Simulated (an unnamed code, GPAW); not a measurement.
# Optical response of a layer of SnSeS (model structure)

A sheet has no bulk dielectric constant, so the results for SnSeS (model structure) are given per area. The cell was made here by substitution or stacking, whether or not such a phase is known. The cell is first relaxed with the unnamed code.

Main program and level: GPAW 26.7.0; DFT, RPBE, plane-wave PAW (GPAW data sets), scalar-relativistic, RPA, optical limit.

## 1. The structure

The cell holds 3 atoms: 1 Sn, 1 Se and 1 S. Cell: a = 3.317 Å, b = 3.317 Å, c = 29.354 Å, α = 90.0°, β = 90.0°, γ = 120.0°. All Ti replaced by Sn in a single layer of TiSeS. Vacuum lies along c. The height across the vacuum is the one that the program set for its solve, not the one typed.

## 2. Relaxation

The structure was built or cut out here, so it is relaxed before any spectrum is computed.

This step: DFT, RPBE, plane-wave PAW, default files, scalar-relativistic, relaxation (unnamed code).

Input file input.yaml:

```yaml
crystal:
  lattice:
    - [3.3170257316, 2.9e-09, 0.0]
    - [-1.6585128683, 2.8726285471, 0.0]
    - [0.0, 0.0, 18.92030911]
  atoms:
    - { symbol: Sn, position: [0.0, 0.0, 0.49346447] }
    - { symbol: Se, position: [0.6666666667, 0.3333333333, 0.57338539] }
    - { symbol: S, position: [0.3333333333, 0.6666666667, 0.42661461] }
  periodic: [true, true, false]
kpoints:
  mp_grid: { grid: [8, 8, 1] }
scf:
  occupations: { method: fermi_dirac, width: 0.05 }
hamiltonian:
  xc: rpbe
output:
  forces: true
  stress: true
relax:
  f_tol: 0.02
  max_steps: 50
  cell: {}
```

Run with:

```sh
> dft run input.yaml --threads 1 --pin off --max-ram 4096MiB --backend cpu --events-out ev --progress --plain --runs-dir out
```

Numbers of over 12 decimals in the logs are rounded to 6 here.

The program printed:

```text
Warning: crystal.periodic: the lattice vector that does not repeat stood 0.000° off the slab's normal, 18.920 Å along it as the deck builds it. The run solves the slab on a vector along the normal, 29.354 Å long, with every atom where it was (on the deck's vector they left 16.14 Å outside them, and the widest stretch free of ions among them is 1.51 Å). A fractional position that the run reports is one of the run's ce [...]
crystal.periodic: the lattice vector that does not repeat stood 0.000° off the slab's normal, 18.920 Å along it as the deck builds it. The run solves the slab on a vector along the normal, 29.354 Å long, with every atom where it was (on the deck's vector they left 16.14 Å outside them, and the widest stretch free of ions among them is 1.51 Å). A fractional position that the run reports is one of the run's cell, which [...]
Engine: dft, aarch64-unknown-linux-gnu
Pseudopotentials: kind: paw
Pseudopotential: Sn, paw, valence charge 14, recommended cutoff 420 eV (normal), Sn.paw
Pseudopotential: Se, paw, valence charge 16, recommended cutoff 420 eV (normal), Se.paw
Pseudopotential: S, paw, valence charge 6, recommended cutoff 420 eV (normal), S.paw
Functional definition: RPBE
  parameter kappa = 0.804
  parameter beta = 0.066725
  exchange = rpbe_x(kappa = kappa, mu = beta*pi^2/3)
  correlation = pbe_c(beta = beta)
Crystal: 3 atoms, lattice volume = 279.701 Å³
Basis set: ecut = 420 eV, 5535 PW (Γ), exchange–correlation on 48×48×400 points (8 copies of the dense FFT grid, shifted against one another)
Bands: 22, of which v1, the nominal top of the filled ones, is band 18 counted from 1 (17 counted from 0)
Symmetry: 6 space group operations
Space group: P3m1 (ITA 156), of the structure as read, at distance tolerance 6.5e-5 Å
k-points: 10 of 64 (time reversal used)
Non-local potential: Sn, projectors of the file, l = 0: 2, l = 1: 2, l = 2: 2, l = 3: 2
Non-local potential: Se, projectors of the file, l = 0: 2, l = 1: 2, l = 2: 3, l = 3: 1
Non-local potential: S, projectors of the file, l = 0: 2, l = 1: 2, l = 2: 2
PAW form: soft (Blöchl's): semilocal exchange-correlation on the pseudo side does not see the compensation charge
PAW frozen core: Sn, regenerated for the run's functional, and the local potential with it (the file was generated under x = pbe(κ = 0.804, μ = 0.219515), c = pbe(β = 0.066725))
PAW frozen core: Se, regenerated for the run's functional, and the local potential with it (the file was generated under x = pbe(κ = 0.804, μ = 0.219515), c = pbe(β = 0.066725))
PAW frozen core: S, regenerated for the run's functional, and the local potential with it (the file was generated under x = pbe(κ = 0.804, μ = 0.219515), c = pbe(β = 0.066725))
PAW one-centre angular grid: Sn, 590 points (default); XC on 64 Gauss nodes
PAW one-centre angular grid: Se, 590 points (default); XC on 64 Gauss nodes
PAW one-centre angular grid: S, 110 points (default); XC on 64 Gauss nodes
Initial density: superposition of atomic densities (neutral atoms: chi_scale 0, normalization atom), corrected by the library's trained network
Initial wavefunctions: pseudopotential atomic-orbital guess
Functional: x = rpbe, c = pbe(β = 0.066725)
SCF iter   1: F=—  HF=-12411.331250 eV  |F-HF|=—  |Δ(HF+E_count)|=         —  Δρ=2.07e-3  dr2=7.97e-2  ethr=1.77e-3  ⟨swp⟩=16.9  Hψ=2035  notcnv=0
preconditioner: auto → Resta (q_TF=auto, 1.939 Å⁻¹)  ε∞=1.4  [insulator: Δε(μ)=1.081 eV  Ē_g=17.243 eV  σ=0.050 eV  W_gap=1.00  n_scr=18 (ndim 8)  ℏωp=11.3 eV  f_vac=0.776  D(μ)=0.00/eV (n_scr^D=0)  ε∞_Penn≈1.4  vacuum switching on, ρ_ref=2.2e-2 e/Å³]
SCF iter   2: F=—  HF=-12411.354285 eV  |F-HF|=—  |Δ(HF+E_count)|=   2.30e-2  Δρ=2.91e-3  dr2=2.75e-1  ethr=2.21e-4  ⟨swp⟩=6.6  Hψ=701  notcnv=0  recentre
SCF iter   3: F=—  HF=-12411.320920 eV  |F-HF|=—  |Δ(HF+E_count)|=   3.34e-2  Δρ=9.49e-4  dr2=2.97e-3  ethr=2.21e-4  ⟨swp⟩=5.0  Hψ=540  notcnv=0
SCF iter   4: F=—  HF=-12411.323150 eV  |F-HF|=—  |Δ(HF+E_count)|=   2.23e-3  Δρ=3.55e-4  dr2=6.11e-4  ethr=8.24e-6  ⟨swp⟩=3.9  Hψ=569  notcnv=0
SCF iter   5: F=—  HF=-12411.323162 eV  |F-HF|=—  |Δ(HF+E_count)|=   1.19e-5  Δρ=1.74e-4  dr2=1.02e-4  ethr=1.70e-6  ⟨swp⟩=3.5  Hψ=428  notcnv=0
SCF iter   6: F=—  HF=-12411.323137 eV  |F-HF|=—  |Δ(HF+E_count)|=   2.47e-5  Δρ=4.63e-5  dr2=1.45e-5  ethr=2.82e-7  ⟨swp⟩=3.1  Hψ=522  notcnv=0
SCF iter   7: F=—  HF=-12411.323078 eV  |F-HF|=—  |Δ(HF+E_count)|=   5.98e-5  Δρ=1.12e-5  dr2=5.02e-7  ethr=4.02e-8  ⟨swp⟩=3.2  Hψ=426  notcnv=0
SCF iter   8: F=—  HF=-12411.323078 eV  |F-HF|=—  |Δ(HF+E_count)|=   4.77e-7  Δρ=7.12e-6  dr2=2.19e-7  ethr=2.78e-10  ⟨swp⟩=8.3  Hψ=1194  notcnv=0
SCF iter   9: F=-12411.323078 eV  HF=-12411.323078 eV  |F-HF|=1.82e-8  |Δ(HF+E_count)|=   4.87e-8  Δρ=1.20e-6  dr2=3.03e-9  ethr=2.78e-10  ⟨swp⟩=6.1  Hψ=936  notcnv=0
SCF 1 converged in 9 iterations: F = -12411.323078 eV  dr2 = 3.03e-9
  greatest PAW one-centre occupation: 1.000 electrons in one spin orbital (limit 2), on the Se atom at site 1 (counted from 0), in its partial waves of l = 2
relax step   1: F+E_penalty+E_count = -12411.32307817 eV  Δ(F+E_penalty+E_count) = +0.000e0 eV  max|allowed force component| = 6.607e0 eV/Å  Δτ_max = 0.0000 Å  P = +34.685 N/m  Ω = 279.701 Å³  fix = [c, alpha, beta]  reactions: c +0.000 N/m  (9 SCF iters, dr2 threshold 1.00e-7 eV, accepted)
Crystal: 3 atoms, lattice volume = 290.953 Å³
Basis set: ecut = 420 eV, 5739 PW (Γ), exchange–correlation on 48×48×400 points (8 copies of the dense FFT grid, shifted against one another)
Initial density: handed on by an earlier stage of this run
Initial wavefunctions: those handed on with the density
iter 1 solved again at ethr=4.00e-4 eV; its pass at ethr=3.10e-3 eV (dr2=1.44e-1 eV) is discarded
SCF iter   1: F=—  HF=-12413.326553 eV  |F-HF|=—  |Δ(HF+E_count)|=         —  Δρ=5.66e-3  dr2=1.44e-1  ethr=4.00e-4  ⟨swp⟩=2.1  Hψ=1885  notcnv=0
preconditioner: auto → LDOS  [insulator: Δε(μ)=0.281 eV  Ē_g=16.354 eV  σ=0.050 eV  W_gap=0.88  n_scr=16 (ndim 8)  ℏωp=11.1 eV  f_vac=0.763  D(μ)=0.17/eV (n_scr^D=2)  ε∞_Penn≈1.5  β→1.0]
SCF iter   2: F=—  HF=-12413.367083 eV  |F-HF|=—  |Δ(HF+E_count)|=   4.05e-2  Δρ=4.62e-3  dr2=3.21e-1  ethr=4.00e-4  ⟨swp⟩=6.0  Hψ=705  notcnv=0
SCF iter   3: F=—  HF=-12413.292370 eV  |F-HF|=—  |Δ(HF+E_count)|=   7.47e-2  Δρ=9.31e-4  dr2=6.31e-3  ethr=4.00e-4  ⟨swp⟩=3.9  Hψ=472  notcnv=0
SCF iter   4: F=—  HF=-12413.292215 eV  |F-HF|=—  |Δ(HF+E_count)|=   1.55e-4  Δρ=3.47e-4  dr2=8.09e-4  ethr=1.75e-5  ⟨swp⟩=3.4  Hψ=512  notcnv=0
[...]
SCF iter   3: F=—  HF=-12414.129027 eV  |F-HF|=—  |Δ(HF+E_count)|=   8.30e-3  Δρ=1.63e-3  dr2=5.53e-2  ethr=1.31e-4  ⟨swp⟩=4.7  Hψ=523  notcnv=0
SCF iter   4: F=—  HF=-12414.122227 eV  |F-HF|=—  |Δ(HF+E_count)|=   6.80e-3  Δρ=5.06e-4  dr2=7.77e-4  ethr=1.31e-4  ⟨swp⟩=2.9  Hψ=334  notcnv=0
SCF iter   5: F=—  HF=-12414.122291 eV  |F-HF|=—  |Δ(HF+E_count)|=   6.40e-5  Δρ=2.54e-4  dr2=1.35e-4  ethr=2.16e-6  ⟨swp⟩=3.6  Hψ=468  notcnv=0
SCF iter   6: F=—  HF=-12414.122263 eV  |F-HF|=—  |Δ(HF+E_count)|=   2.80e-5  Δρ=6.42e-5  dr2=1.45e-5  ethr=3.76e-7  ⟨swp⟩=3.2  Hψ=387  notcnv=0
SCF iter   7: F=—  HF=-12414.122273 eV  |F-HF|=—  |Δ(HF+E_count)|=   9.42e-6  Δρ=1.64e-5  dr2=7.88e-7  ethr=4.02e-8  ⟨swp⟩=3.5  Hψ=466  notcnv=0
SCF iter   8: F=-12414.122274 eV  HF=-12414.122274 eV  |F-HF|=4.26e-8  |Δ(HF+E_count)|=   8.44e-7  Δρ=4.11e-6  dr2=5.32e-8  ethr=8.33e-10  ⟨swp⟩=7.6  Hψ=1086  notcnv=0
SCF 3 converged in 8 iterations: F = -12414.122274 eV  dr2 = 5.32e-8
relax step   3: F+E_penalty+E_count = -12414.12227359 eV  Δ(F+E_penalty+E_count) = -8.302e-1 eV  max|allowed force component| = 8.727e-1 eV/Å  Δτ_max = 0.0176 Å  P = +9.238 N/m  Ω = 319.978 Å³  energy of the carried Pulay correction = -5.552e-3 eV  fix = [c, alpha, beta]  reactions: c +0.000 N/m  (8 SCF iters, dr2 threshold 3.00e-7 eV, accepted)
[...]
relax step   4: F+E_penalty+E_count = -12414.48137061 eV  Δ(F+E_penalty+E_count) = -3.591e-1 eV  max|allowed force component| = 2.371e-1 eV/Å  Δτ_max = 0.0147 Å  P = +2.964 N/m  Ω = 349.783 Å³  energy of the carried Pulay correction = -9.207e-3 eV  fix = [c, alpha, beta]  reactions: c +0.000 N/m  (8 SCF iters, dr2 threshold 3.00e-7 eV, accepted)
[...]
relax step   5: F+E_penalty+E_count = -12414.53612331 eV  Δ(F+E_penalty+E_count) = -5.475e-2 eV  max|allowed force component| = 5.235e-2 eV/Å  Δτ_max = 0.0117 Å  P = +0.586 N/m  Ω = 365.875 Å³  energy of the carried Pulay correction = -1.104e-2 eV  fix = [c, alpha, beta]  reactions: c +0.000 N/m  (7 SCF iters, dr2 threshold 3.00e-7 eV, accepted)
[...]
relax step   6: F+E_penalty+E_count = -12414.53820815 eV  Δ(F+E_penalty+E_count) = -2.085e-3 eV  max|allowed force component| = 3.322e-2 eV/Å  Δτ_max = 0.0013 Å  P = -0.020 N/m  Ω = 370.149 Å³  energy of the carried Pulay correction = -1.151e-2 eV  fix = [c, alpha, beta]  reactions: c -0.000 N/m  (6 SCF iters, dr2 threshold 3.00e-7 eV, accepted)
[...]
relax step   7: F+E_penalty+E_count = -12414.53827310 eV  Δ(F+E_penalty+E_count) = -6.495e-5 eV  max|allowed force component| = 5.727e-3 eV/Å  Δτ_max = 0.0027 Å  P = +0.001 N/m  Ω = 370.240 Å³  energy of the carried Pulay correction = -1.153e-2 eV  fix = [c, alpha, beta]  reactions: c +0.000 N/m  (5 SCF iters, dr2 threshold 6.90e-8 eV, accepted)
[...]
relax step   8: F+E_penalty+E_count = -12414.55267879 eV  Δ(F+E_penalty+E_count) = -1.441e-2 eV  max|allowed force component| = 1.188e-2 eV/Å  Δτ_max = 0.0000 Å  P = +0.178 N/m  Ω = 370.240 Å³  fix = [c, alpha, beta]  reactions: c +0.000 N/m  stress off target by 1.78e-1 N/m on what of the cell is left free  SCF on the basis re-selected at this cell (its energy is not comparable with the rows above)  (10 SCF iters)
[...]
relax step   9: F+E_penalty+E_count = -12414.55299322 eV  Δ(F+E_penalty+E_count) = -3.144e-4 eV  max|allowed force component| = 1.350e-3 eV/Å  Δτ_max = 0.0037 Å  P = +0.030 N/m  Ω = 371.835 Å³  energy of the carried Pulay correction = -7.534e-5 eV  fix = [c, alpha, beta]  reactions: c +0.000 N/m  (6 SCF iters, dr2 threshold 4.88e-8 eV, accepted)
iter 1 solved again at ethr=3.17e-7 eV; its pass at ethr=3.10e-3 eV (dr2=1.14e-4 eV) is discarded
SCF iter   1: F=—  HF=-12414.551212 eV  |F-HF|=—  |Δ(HF+E_count)|=         —  Δρ=6.33e-5  dr2=3.38e-7  ethr=3.17e-7  ⟨swp⟩=5.5  Hψ=2468  notcnv=0
preconditioner: auto → none  [insulator: Δε(μ)=1.043 eV  Ē_g=9.312 eV  σ=0.050 eV  W_gap=1.00  n_scr=16 (ndim 8)  ℏωp=7.7 eV  f_vac=0.769  D(μ)=0.00/eV (n_scr^D=0)  ε∞_Penn≈1.7]
SCF iter   2: F=—  HF=-12414.552359 eV  |F-HF|=—  |Δ(HF+E_count)|=   1.15e-3  Δρ=3.16e-5  dr2=9.79e-8  ethr=9.39e-10  ⟨swp⟩=4.1  Hψ=556  notcnv=0
SCF iter   3: F=—  HF=-12414.553018 eV  |F-HF|=—  |Δ(HF+E_count)|=   6.59e-4  Δρ=7.49e-6  dr2=1.62e-6  ethr=2.72e-10  ⟨swp⟩=3.9  Hψ=422  notcnv=0  recentre
SCF iter   4: F=—  HF=-12414.553032 eV  |F-HF|=—  |Δ(HF+E_count)|=   1.44e-5  Δρ=3.46e-6  dr2=1.53e-8  ethr=2.72e-10  ⟨swp⟩=3.3  Hψ=408  notcnv=0
SCF iter   5: F=—  HF=-12414.553062 eV  |F-HF|=—  |Δ(HF+E_count)|=   2.96e-5  Δρ=7.70e-7  dr2=2.95e-9  ethr=4.26e-11  ⟨swp⟩=3.1  Hψ=321  notcnv=0
SCF iter   6: F=—  HF=-12414.553065 eV  |F-HF|=—  |Δ(HF+E_count)|=   2.92e-6  Δρ=2.63e-7  dr2=6.04e-10  ethr=8.19e-12  ⟨swp⟩=3.1  Hψ=346  notcnv=0
SCF iter   7: F=—  HF=-12414.553065 eV  |F-HF|=—  |Δ(HF+E_count)|=   4.03e-7  Δρ=8.13e-8  dr2=2.82e-11  ethr=1.68e-12  ⟨swp⟩=2.9  Hψ=305  notcnv=0
SCF iter   8: F=-12414.553065 eV  HF=-12414.553065 eV  |F-HF|=1.18e-8  |Δ(HF+E_count)|=   1.03e-7  Δρ=2.08e-8  dr2=1.97e-12  ethr=1.00e-12  ⟨swp⟩=9.0  Hψ=1241  notcnv=0
SCF 10 converged in 8 iterations: F = -12414.553065 eV  dr2 = 1.97e-12
relax step  10: F+E_penalty+E_count = -12414.55306549 eV  Δ(F+E_penalty+E_count) = -7.228e-5 eV  max|allowed force component| = 1.336e-3 eV/Å  Δτ_max = 0.0000 Å  P = +0.029 N/m  Ω = 371.835 Å³  fix = [c, alpha, beta]  reactions: c +0.000 N/m  stress off target by 2.95e-2 N/m on what of the cell is left free  SCF on the basis re-selected at this cell (its energy is not comparable with the rows above)  (8 SCF iters)
basis re-selected at this cell: Δ(F+E_penalty+E_count) = -7.228e-5 eV, ΔP = -0.000 N/m vs the last step (what re-selecting the basis moved, of the pressure what is left beyond the Pulay correction that the steps carried, after the strain that the cell walked since its last selection, with what the two solves' SCF thresholds leave and, on support functions, any second-order correction that the steps lacked; it is no m [...]
SCF converged after 8 iterations
Free energy (F): -12414.553065 eV
Harris-Foulkes:  -12414.553065 eV  (|F-HF|=1.18e-8)
Internal energy: -12414.553061 eV  (E = F + TS)
E sigma→0 (E₀):  -12414.553063 eV
Entropy (-TS):   -0.000005 eV (-0.002 meV/atom)
Fermi energy:    -5.706834 eV
--- Per-component energies (eV) ---
  E_band       = -977.104056
  E_kinetic    = 409.403323
  E_local      = -58294.612714  (includes V_loc(G=0)·N_el)
  E_nonlocal   = -600.717795
  E_hartree    = 28966.868401
  E_xc         = -581.999721
  E_vxc        = -277.347305  (∫ρ·V_xc dr)
  E_paw        = -6670.197075  (= ΣΔE_a)
  E_vpaw       = -147.565924  (= ΣTr[D̂ρ^β])
  E_aug_tail   = -0.000602  (compensation charges beyond the density's cutoff)
  E_ewald      = 24356.988012
  E_core_change = -0.284890  (= ΣΔE_core)
  E_smearing   = -0.000005  (= −TS)
  E_closure    = 0.000000  (closes the sum)
  Σ components = -12414.553065   (vs F -12414.553065, Δ=0.00e0)
--- Forces (eV/Å), atoms counted from 1 ---
  atom   1  Sn    -0.00000000     0.00000000    -0.00133595
  atom   2  Se    -0.00000000     0.00000000     0.00006848
  atom   3  S      0.00000000    -0.00000000     0.00126802
  max |Σ_I F_I| component: 5.50e-7 eV/Å
--- 2D stress c σ (N/m, compression-positive) ---
        0.029463      -0.000000       0.000000
       -0.000000       0.029463       0.000000
        0.000000       0.000000       0.000000
  P = ½ c Tr σ = 0.0295 N/m
--- Relaxed structure (8 steps of the walk, 8 accepted, 2 SCFs on fresh bases) ---
  F+E_penalty+E_count = -12414.55306549 eV   max|allowed force component| = 1.336e-3 eV/Å   (the final SCF, on the basis selected at the relaxed cell)
  cell:  # Å, volume = 371.8353 Å³
    - [3.824522, 3.3360543930162142e-9, 0]
    - [-1.912261, 3.312133, 0]
    - [0, 0, 29.353897]
  atoms:
    - { symbol: Sn, position: [-1.9202399361160467e-19, 5.246193089846468e-19, 0.319082] }
    - { symbol: Se, position: [0.666667, 0.333333, 0.374199] }
    - { symbol: S, position: [0.333333, 0.666667, 0.269344] }
```

Elapsed: 52 s, on 1 thread of Arm Neoverse V2, shared host; peak memory 0.49 GiB.

With the open boundary the program solves in a cell lengthened to 29.4 Å along the normal; volumes below are of that cell.

Step by step:

| step | energy less that of the first step (eV) | largest force component (eV/Å) | volume (Å³) |
| --- | --- | --- | --- |
| 1 | 0.0000 | 6.6074 | 279.70 |
| 2 | -1.9690 | 1.9993 | 290.95 |
| 3 | -2.7992 | 0.8727 | 319.98 |
| 4 | -3.1583 | 0.2371 | 349.78 |
| 5 | -3.2130 | 0.0523 | 365.88 |
| 6 | -3.2151 | 0.0332 | 370.15 |
| 7 | -3.2152 | 0.0057 | 370.24 |
| 8* | -3.2296 | 0.0119 | 370.24 |
| 9 | -3.2299 | 0.0014 | 371.84 |
| 10* | -3.2300 | 0.0013 | 371.84 |

Relaxation steps marked * repeat the geometry before them on a plane-wave basis chosen anew for their cell, so energy and pressure can jump there.

The run keeps the 6 symmetry operations that it works with, so distortions that break them were not tested.

| cell as run | before | after | change |
| --- | --- | --- | --- |
| a (Å) | 3.317 | 3.825 | +15.3 % |
| b (Å) | 3.317 | 3.825 | +15.3 % |

The atoms that moved most (Å, along periodic axes as changes of fractional coordinates times the final cell, across vacuum about the mean position):

| atom | dx | dy | dz | length |
| --- | --- | --- | --- | --- |
| S3 | 0.000 | 0.000 | -0.165 | 0.165 |
| Se2 | 0.000 | 0.000 | 0.136 | 0.136 |
| Sn1 | 0.000 | 0.000 | 0.030 | 0.030 |

The relaxed structure:

```
Sn Se S
1.0
     3.82452    0.00000    0.00000
    -1.91226    3.31213    0.00000
     0.00000    0.00000   29.35390
Sn Se S
1 1 1
Direct
  0.00000 0.00000 0.31908
  0.66667 0.33333 0.37420
  0.33333 0.66667 0.26934
```

The relaxation ends with a largest force component of 0.0013 eV/Å.

[end of part 1 of 2]

[Machine, clock and banner lines and Python warnings are left out of the logs.]

[Logs are printed without paths, hosts, clocks, repeated set-up lines and the standing remarks that a program may print on its own settings, such as how far it seeks lower states.]

[Hosts, paths, dates, database ids (printed as entryN), source tags and the programs' standing remarks are cut or masked in the printed files.]
